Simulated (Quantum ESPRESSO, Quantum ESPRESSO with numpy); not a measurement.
# What limits the mobility in AgCl (Chlorargyrite), part 2 of 2

Estimate the carrier mobilities of AgCl (Chlorargyrite) from masses, dielectric constants, phonons and deformation potentials.

Quantum ESPRESSO 7.5; DFT LDA, scalar-relativistic, plane waves, PseudoDojo norm-conserving pseudopotentials.

So far, mean eps_0 (ions relaxed, fixed cell): step 6 (dynmat.x) 15.3.

The database entry behind the starting cell differs from later determinations by our own check (an axis about 1.4 % short against later determinations), so it need not match the best structure at ambient conditions.

## Step 7: Zone-centre modes with the field of longitudinal waves

Input file dynmat.in:

```
&INPUT
  fildyn = 'g.dyn'
  asr    = 'simple'
  fileig = 'dynmat.eig'
  q(1)   = 1.0
  q(2)   = 0.0
  q(3)   = 0.0
/
```

Command:

```
dynmat.x -in dynmat.in > dynmat.out
```

Log:

```text
[banner, memory and clock lines left out]
Program DYNMAT v.7.5

     Reading Dynamical Matrix from file g.dyn
     ...Force constants read
     ...epsilon and Z* read

     Polarizability (A^3 units)
     multiply by 0.392439 for Clausius-Mossotti correction
        15.122748   -0.000000   -0.000000
         0.000000   15.122748   -0.000000
        -0.000000   -0.000000   15.122748

     IR activities are in (D/A)^2/amu units

# mode   [cm-1]    [THz]      IR
    1     -0.00   -0.0000    0.0000
    2     -0.00   -0.0000    0.0000
    3      0.00    0.0000    0.0000
    4     98.75    2.9605    1.8086
    5     98.75    2.9605    1.8086
    6    162.65    4.8760    1.8086
```

It took 0.51 s on 1 thread of Arm Neoverse V2, shared host; peak memory 0.33 GiB.

This step gave:

```yaml
frequencies: 0, 0, 0, 98.75, 98.75, 162.7 cm⁻¹
```

## Step 8: Models fed with these numbers

The masses and dielectric data now enter closed formulas: Feynman's polaron for polar coupling, and, with the potentials and the stiffness, relaxation times for acoustic, polar and impurity scattering.

This step: DFT LDA, scalar-relativistic, plane waves, PseudoDojo norm-conserving pseudopotentials (Quantum ESPRESSO with numpy post-processing).

This step gave:

| Property | Result |
| --- | --- |
| electron hydrogenic level | 14.3 meV, effective-mass donor or acceptor, conductivity mass and static constant |
| electron bohr radius | 32.9 Å |
| hole hydrogenic level | 40.9 meV, effective-mass donor or acceptor, conductivity mass and static constant |
| hole bohr radius | 11.5 Å |
| Wannier exciton binding | 77.9, 10.6 meV, with eps_inf and with eps_static |

Parabolic valleys; elastic rates added, polar scattering with in-scattering (Rode's ladder). Electrons at 300 K, model:

| n = N_ionised (cm^-3) | mobility (cm²/Vs) | \|S\| (uV/K) | conductivity (S/cm) | power factor (uW/cm K²) |
| --- | --- | --- | --- | --- |
| 1.00e15 | 116 | 913 | 0.0186 | 0.0155 |
| 1.00e16 | 116 | 715 | 0.186 | 0.0949 |
| 1.00e17 | 114 | 519 | 1.82 | 0.491 |
| 1.00e18 | 109 | 330 | 17.4 | 1.9 |
| 1.00e19 | 117 | 155 | 188 | 4.5 |
| 1.00e20 | 158 | 43 | 2530 | 4.75 |

Isotropic Froehlich model, one effective LO mode; binding, v, w, mass and radius near 0 K, while the mobility takes v and w at 300 K. Polarons, by row:

| carrier | Froehlich alpha | alpha hw (meV) | Feynman binding energy (meV) | v | w | model mass v²/w² (band masses) | radius (Å) | Hellwarth mobility at 300 K (cm²/Vs) |
| --- | --- | --- | --- | --- | --- | --- | --- | --- |
| electron | 1.44 | 29.1 | 29.8 | 3.12 | 2.75 | 1.28 | 58.1 | 88.1 |
| hole | 3.5 | 70.6 | 74.8 | 3.5 | 2.41 | 2.11 | 14.6 | 8.57 |

300 K, model. Mobility, electron, mobility against carriers:

| carriers (cm^-3) | mobility, electron, mobility (cm²/Vs) |
| --- | --- |
| 1.0e15 | 116 |
| 1.0e16 | 116 |
| 1.0e17 | 114 |
| 1.0e18 | 109 |
| 1.0e19 | 117 |
| 1.0e20 | 158 |

Models at n = N_ionised = 1e16 cm^-3; no intervalley or optical deformation scattering. Table of electron mobility by temperature; values in cm²/Vs:

| temperature (K) | Hellwarth polaron | acoustic | polar optical | impurity | total |
| --- | --- | --- | --- | --- | --- |
| 100 | 283 | 51400 | 736 | 29400 | 666 |
| 150 | 159 | 28000 | 286 | 46800 | 275 |
| 200 | 119 | 18200 | 181 | 65800 | 177 |
| 300 | 88.1 | 9920 | 118 | 1.1e5 | 116 |
| 400 | 74 | 6440 | 95.7 | 1.5e5 | 93.7 |
| 500 | 65.5 | 4610 | 83.7 | 2.0e5 | 81.6 |
| 700 | 55.3 | 2780 | 69.9 | 3.1e5 | 67.5 |

Models at n = N_ionised = 1e16 cm^-3; no intervalley or optical deformation scattering. Table of hole mobility, Hellwarth polaron by temperature:

| temperature (K) | hole mobility, Hellwarth polaron (cm²/Vs) |
| --- | --- |
| 100 | 23.6 |
| 150 | 13.8 |
| 200 | 10.8 |
| 300 | 8.57 |
| 400 | 7.58 |
| 500 | 6.96 |
| 700 | 6.18 |

Formulas: α = (e²/4πε₀ħ)(1/ε∞ − 1/ε₀)√(m/2ħω) with the density-of-states mass of one valley; Feynman's variational v and w at temperature (Ōsaka), with Hellwarth's mobility on the conductivity mass; acoustic rate ∝ D² kT g(E)/C; Brooks–Herring impurities; elastic rates added at each energy, and the polar term solved with its in-scattering on Rode's ladder of energies E ± ħω; hydrogenic level 13.6 eV · m/ε₀² on the conductivity mass. The relaxation-time rows were computed again from the same inputs, since a first pass had left out the in-scattering and read low.

The models took:

| Item | Value |
| --- | --- |
| masses from | DFT LDA, scalar-relativistic, plane waves, PseudoDojo norm-conserving pseudopotentials  |
| coupling from | DFT LDA, scalar-relativistic, plane waves, PseudoDojo norm-conserving pseudopotentials  |
| ε∞ | 5.644  |
| ε static | 15.31  |
| LO energy | 20.17 meV, effective (Hellwarth-Biaggio B) |
| longitudinal modulus | 59.7 GPa |
| potential reference | deepest semicore band  |
| electron DOS mass | 0.246 m_e, one valley and band |
| electron conductivity mass | 0.246 m_e |
| electron valleys or bands | 1  |
| electron deformation potential | 3.5 eV (0.5 at least) |
| hole DOS mass | 1.45 m_e, one valley and band |
| hole conductivity mass | 0.704 m_e |
| hole valleys or bands | 8  |

## Step 9: Results

```
electron polaron                           : α = 1.44, binding 29.8 meV, Hellwarth mobility (polar modes) 88.1 cm²/Vs at 300 K
hole polaron                               : α = 3.5, binding 74.8 meV, Hellwarth mobility (polar modes) 8.57 cm²/Vs at 300 K
electron mobility, model, 300 K, 1e17 cm⁻³ : 114 cm²/Vs
electron hydrogenic level                  : 14.3 meV, effective-mass donor or acceptor, conductivity mass and static constant
electron bohr radius                       : 32.9 Å
hole hydrogenic level                      : 40.9 meV, effective-mass donor or acceptor, conductivity mass and static constant
hole bohr radius                           : 11.5 Å
Wannier exciton binding                    : 77.9, 10.6 meV, with eps_inf and with eps_static
```

The relaxation-time mobilities include in-scattering, computed again from the inputs after a first pass without it. Both carriers couple with intermediate strength, and form large polarons of raised mass. No relaxation-time mobility is given for the hole: its polar coupling is too strong for a scattering picture. The continuum model cannot tell whether a carrier traps itself on a few atoms, as holes do in many halides and oxides. Two models stand side by side: the polaron model dresses the carrier and counts polar modes alone, while the relaxation-time model keeps the bare mass and adds acoustic and impurity scattering, so their mobilities need not agree. Hellwarth's formula also reads low where kT is well under the phonon energy, by about 3kT/2ħω. For electrons at 300 K and 1e16 cm⁻³ the polar optical scattering limits the model's mobility. These are closed-form models on parabolic, isotropic bands, good for trends. They leave out intervalley, optical deformation and piezoelectric scattering, so where polar coupling is weak the mobilities can be several times too high, for holes up to ten times. Semilocal functionals usually give gaps that are too small, and light masses that are too light along with them. Spin–orbit coupling is left out, which can shift and split bands of the heavier elements.

[Launcher and loader lines and one remark on files are left out of these logs.]

[Logs are printed without paths, hosts, clocks, repeated set-up lines and the standing remarks that a program may print on its own settings, such as how far it seeks lower states.]

[Hosts, paths, dates, database ids (printed as entryN), source tags and the programs' standing remarks are cut or masked in the printed files.]
